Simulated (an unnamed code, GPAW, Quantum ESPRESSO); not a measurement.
# Angle-resolved view of monolayer TlI

How far below the vacuum do the levels of monolayer TlI lie, and where along the normal do they sit? Spin–orbit coupling is left out of the bands unless a step names it.

Calculated with the unnamed code, Quantum ESPRESSO 7.5 and GPAW 26.7.0; DFT, LDA, plane-wave PAW, default files, scalar-relativistic, in the first sound run; inputs show where later runs differ.

Most raw output is cut from this account.

The database entry behind the starting cell is an old determination (1936), so it need not match the best structure at ambient conditions.

## 1. Starting point

It takes space group Cmcm (No. 63, orthorhombic). Conventional cell: a = 4.570 Å, b = 12.920 Å, c = 5.240 Å, α = 90.00°, β = 90.00°, γ = 90.00°. Nearest to Tl lie 5 I at 3.35 to 3.49 Å. I has 5 Tl at 3.35 to 3.49 Å nearest. Farther neighbours and most contacts between anions are not listed.

## 2. The crystal that the slab is cut from

The crystal itself, as given and without relaxation, is the reference for what the surface changes.

The input, input.yaml:

```yaml
crystal:
  lattice:
    - [2.285, -6.46, 0.0]
    - [2.285, 6.46, 0.0]
    - [0.0, 0.0, 5.24]
  atoms:
    - { symbol: Tl, position: [0.392, 0.608, 0.75] }
    - { symbol: Tl, position: [0.608, 0.392, 0.25] }
    - { symbol: I, position: [0.133, 0.867, 0.75] }
    - { symbol: I, position: [0.867, 0.133, 0.25] }
kpoints:
  mp_grid: { grid: [6, 6, 6] }
scf:
  occupations: { method: fermi_dirac, width: 0.02 }
  n_extra_bands: 12
hamiltonian:
  xc: lda
  pseudopotentials: { kind: paw }
output:
  forces: true
  stress: true
  efg: { contact_densities: true }
  dos:
    projected: true
    de: 0.05
    e_range: [-30, 12]
    nscf_kmesh: { grid: [10, 10, 8] }
```

Command:

```bash
$ dft run input.yaml --threads 4 --pin off --max-ram 12288MiB --backend cpu --events-out ev --progress --plain --runs-dir out
```

Run time: 16 s. Hardware: 4 threads of Intel Xeon Platinum 8488C (Sapphire Rapids), shared host; peak memory 0.91 GiB; 39 s of CPU time.

Numbers from this step:

```yaml
free_energy: -37007.0159 eV
fermi_energy: 6.352 eV
symmetry_operations: 8
pressure: -1.946 GPa
gap_on_the_k_mesh: 2.042 eV
zero_of_energy: valence-band maximum
share_of_occupied_states_in_no_projected_shell: 0.0015 of the occupied states in the window
```

This run's widths, added to any smearing of the DOS itself: Gaussian 0.45 eV, Lorentzian 0.2 eV plus 0.03 an eV of depth. The intensity by binding energy, zero at the valence-band maximum; values in % of the maximum within 13 eV:

```csv
binding energy (eV),21.2 eV,40.8 eV,1486.7 eV,2150 eV,9251.7 eV
-1.0,1.85,0.0986,0.215,0.216,0.309
-0.5,4.06,0.137,0.391,0.391,0.590
0.0,22.7,0.403,1.83,1.84,2.97
0.5,72.9,1.12,5.58,5.58,8.84
1.0,96.9,1.52,7.22,7.19,11.0
1.5,69.8,1.15,5.18,5.17,7.91
2.0,58.3,1.01,4.32,4.32,6.68
2.5,28.7,0.586,2.21,2.22,3.45
3.0,7.08,0.284,0.721,0.727,1.13
3.5,3.06,0.252,0.514,0.524,0.895
4.0,5.37,0.323,1.02,1.08,2.44
4.5,11.4,0.465,2.09,2.21,5.52
5.0,13.2,0.557,2.41,2.55,6.29
5.5,8.78,0.570,1.75,1.84,4.15
6.0,2.12,0.575,0.853,0.872,1.40
6.5,0.854,0.719,0.834,0.841,1.04
7.0,0.527,0.968,1.05,1.05,1.18
7.5,0.377,1.39,1.45,1.45,1.56
8.0,0.290,2.16,2.22,2.23,2.33
8.5,0.233,3.85,3.92,3.92,4.03
9.0,-,8.80,8.88,8.89,9.02
9.5,-,33.8,33.9,33.9,34.1
10.0,-,99.1,99.1,99.1,99.1
10.5,-,39.0,39.4,39.4,40.1
11.0,-,10.1,11.8,11.9,14.9
11.5,-,5.24,10.1,10.3,18.3
12.0,-,2.71,4.85,4.93,8.51
12.5,-,1.55,2.11,2.13,3.07
13.0,-,1.04,1.28,1.28,1.68
```

Maxima picked by a test of local sharpness, so broad peaks and shoulders can be missing; peaks within 0.45 eV of a curve's cut are left out. Valence peaks, by row:

```csv
photon energy (eV),binding energy (eV),height (% of the maximum within 13 eV),main shell,its share (%)
21.2,5.068,13.31,I 5p,68.43
21.2,0.8679,100,I 5p,96.59
40.8,10.02,100,Tl 5d,99.96
1487,10.02,100,Tl 5d,99.41
1487,0.8679,7.471,I 5p,90
2150,10.02,100,Tl 5d,99.39
2150,0.8679,7.442,I 5p,89.2
9252,11.47,18.42,I 5s,70.18
9252,10.02,100,Tl 5d,98.52
9252,5.068,6.319,Tl 6s,73.59
9252,0.8679,11.39,I 5p,82.73
```

Recipe: projected DOS times atomic cross section and asymmetry factor (unpolarised light, 60° from the beam), occupied states only, Fermi edge at 300 K, a Lorentzian width of 0.2 eV growing by 0.03 eV per eV of binding energy, and a resolution of 0.45 eV. Curves are cut 10 eV under the photon energy, above any shell that the free atom's threshold puts out of reach, or at the lower edge of the window: 9 eV at 21.2 eV, 13.3 eV at 40.8 eV, 13.3 eV at 1486.7 eV, 13.3 eV at 2150 eV and 13.3 eV at 9251.7 eV. Matrix elements of the solid and inelastic losses aren't modelled, nor non-dipole terms, which matter above 3 keV.

How the area divides among the shells (%):

```csv
shell,21.2 eV,40.8 eV,1486.7 eV,2150 eV,9251.7 eV
Tl 6s,3.5,0.1,2.1,2.3,6.5
Tl 6p,5.0,0.2,0.5,0.6,1.3
Tl 5d,0.0,97.3,82.5,82.2,69.5
I 5s,0.0,0.2,4.8,4.9,10.6
I 5p,91.5,2.2,10.1,10.0,12.1
```

Cross sections used, in Mb an electron:

```csv
shell,21.2 eV,40.8 eV,1486.7 eV,2150 eV,9251.7 eV
Tl 6s,0.21,0.022,4.1e-4,2.3e-4,1.7e-5
Tl 6p,0.60,0.11,1.9e-4,1.1e-4,6.4e-6
Tl 5d,-,4.7,0.0032,0.0016,3.7e-5
I 5s,-,0.050,9.6e-4,4.9e-4,2.8e-5
I 5p,1.9,0.19,7.5e-4,3.7e-4,1.2e-5
```

## 3. Relaxing the atoms

System of this step: TlI. The cell holds 4 atoms: 2 Tl and 2 I. Its edges and angles: a = 5.240 Å, b = 4.570 Å, c = 18.669 Å, α = 90.0°, β = 90.0°, γ = 90.0°. It derives from TlI. How the cell was made: sheets cut from a layered crystal; 1 sheet. Regions: L1, 2 atoms (1 I and 1 Tl); L2, 2 atoms (1 Tl and 1 I). Vacuum lies along c.

Levels and vacuum steps follow bond lengths, so the atoms are relaxed first. A dispersion term is on. Its parameters are those fitted for PBE, a rough choice beside LDA, which binds strongly by itself.

The input, input.yaml:

```yaml
crystal:
  lattice:
    - [5.24, 0.0, 0.0]
    - [0.0, 4.57, 0.0]
    - [0.0, 0.0, 18.66928]
  atoms:
    - { symbol: Tl, position: [0.25, 0.0, 0.598270528] }
    - { symbol: I, position: [0.75, 0.5, 0.580969379] }
    - { symbol: I, position: [0.25, 0.0, 0.419030621] }
    - { symbol: Tl, position: [0.75, 0.5, 0.401729472] }
kpoints:
  mp_grid: { grid: [4, 6, 1] }
scf:
  occupations: { method: fermi_dirac, width: 0.02 }
  n_extra_bands: 8
hamiltonian:
  xc: lda
  pseudopotentials: { kind: paw }
  dispersion: d3bj
output:
  forces: true
  write_potential: true
  volumetric_format: []
relax:
  f_tol: 0.03
  max_steps: 45
```

Elapsed: 7.9 s, on 4 threads; peak memory 0.93 GiB.

Relaxation path:

```csv
step,energy less that of the first step (eV),largest force component (eV/Å)
1,0.0000,0.3578
2,-0.0829,0.1371
3,-0.0884,0.0862
4,-0.0914,0.0024
5,-0.0914,0.0023
```

Forces are held to the 8 operations that the run works with; a distortion that breaks them can't arise in this run.

The atoms that moved most (Å):

```csv
atom,dx,dy,dz,length
Tl1,0.000,0.000,-0.200,0.200
Tl4,0.000,0.000,0.200,0.200
I2,0.000,0.000,-0.025,0.025
I3,0.000,0.000,0.025,0.025
```

The relaxed structure:

```cif
data_structure
_symmetry_space_group_name_H-M 'P 1'
_symmetry_Int_Tables_number 1
_cell_length_a 5.2400
_cell_length_b 4.5700
_cell_length_c 18.6693
_cell_angle_alpha 90.000
_cell_angle_beta 90.000
_cell_angle_gamma 90.000
_cell_volume 447.07
loop_
_atom_site_label
_atom_site_type_symbol
_atom_site_fract_x
_atom_site_fract_y
_atom_site_fract_z
_atom_site_occupancy
Tl1 Tl 0.25000 0.00000 0.58757 1
I2 I 0.75000 0.50000 0.57964 1
I3 I 0.25000 0.00000 0.42036 1
Tl4 Tl 0.75000 0.50000 0.41243 1
```

A gap read on the k-mesh alone can miss the band edges.

Numbers from this step:

```
free energy                                                         : -37007.3547 eV
Fermi energy                                                        : -0.5914 eV
gap on the k-mesh                                                   : 2.102 eV
ionisation potential, upper face                                    : 5.390 eV
upper vacuum level less the lowest empty level (Kohn–Sham affinity) : 3.288 eV
ionisation potential, lower face                                    : 5.390 eV
```

The relaxation ends 23 meV an atom lower, with a largest force component of 0.0023 eV/Å.

[end of part 1 of 3]

[Logs are printed without paths, hosts, clocks, repeated set-up lines and the standing remarks that a program may print on its own settings, such as how far it seeks lower states.]

[Hosts, paths, dates, database ids (printed as entryN), source tags and the programs' standing remarks are cut or masked in the printed files.]

[Maps of the electrostatic potential energy from the unnamed code leave out the sawtooth potential of an applied field or a dipole correction, so their vacuum need not be flat; work functions include it.]
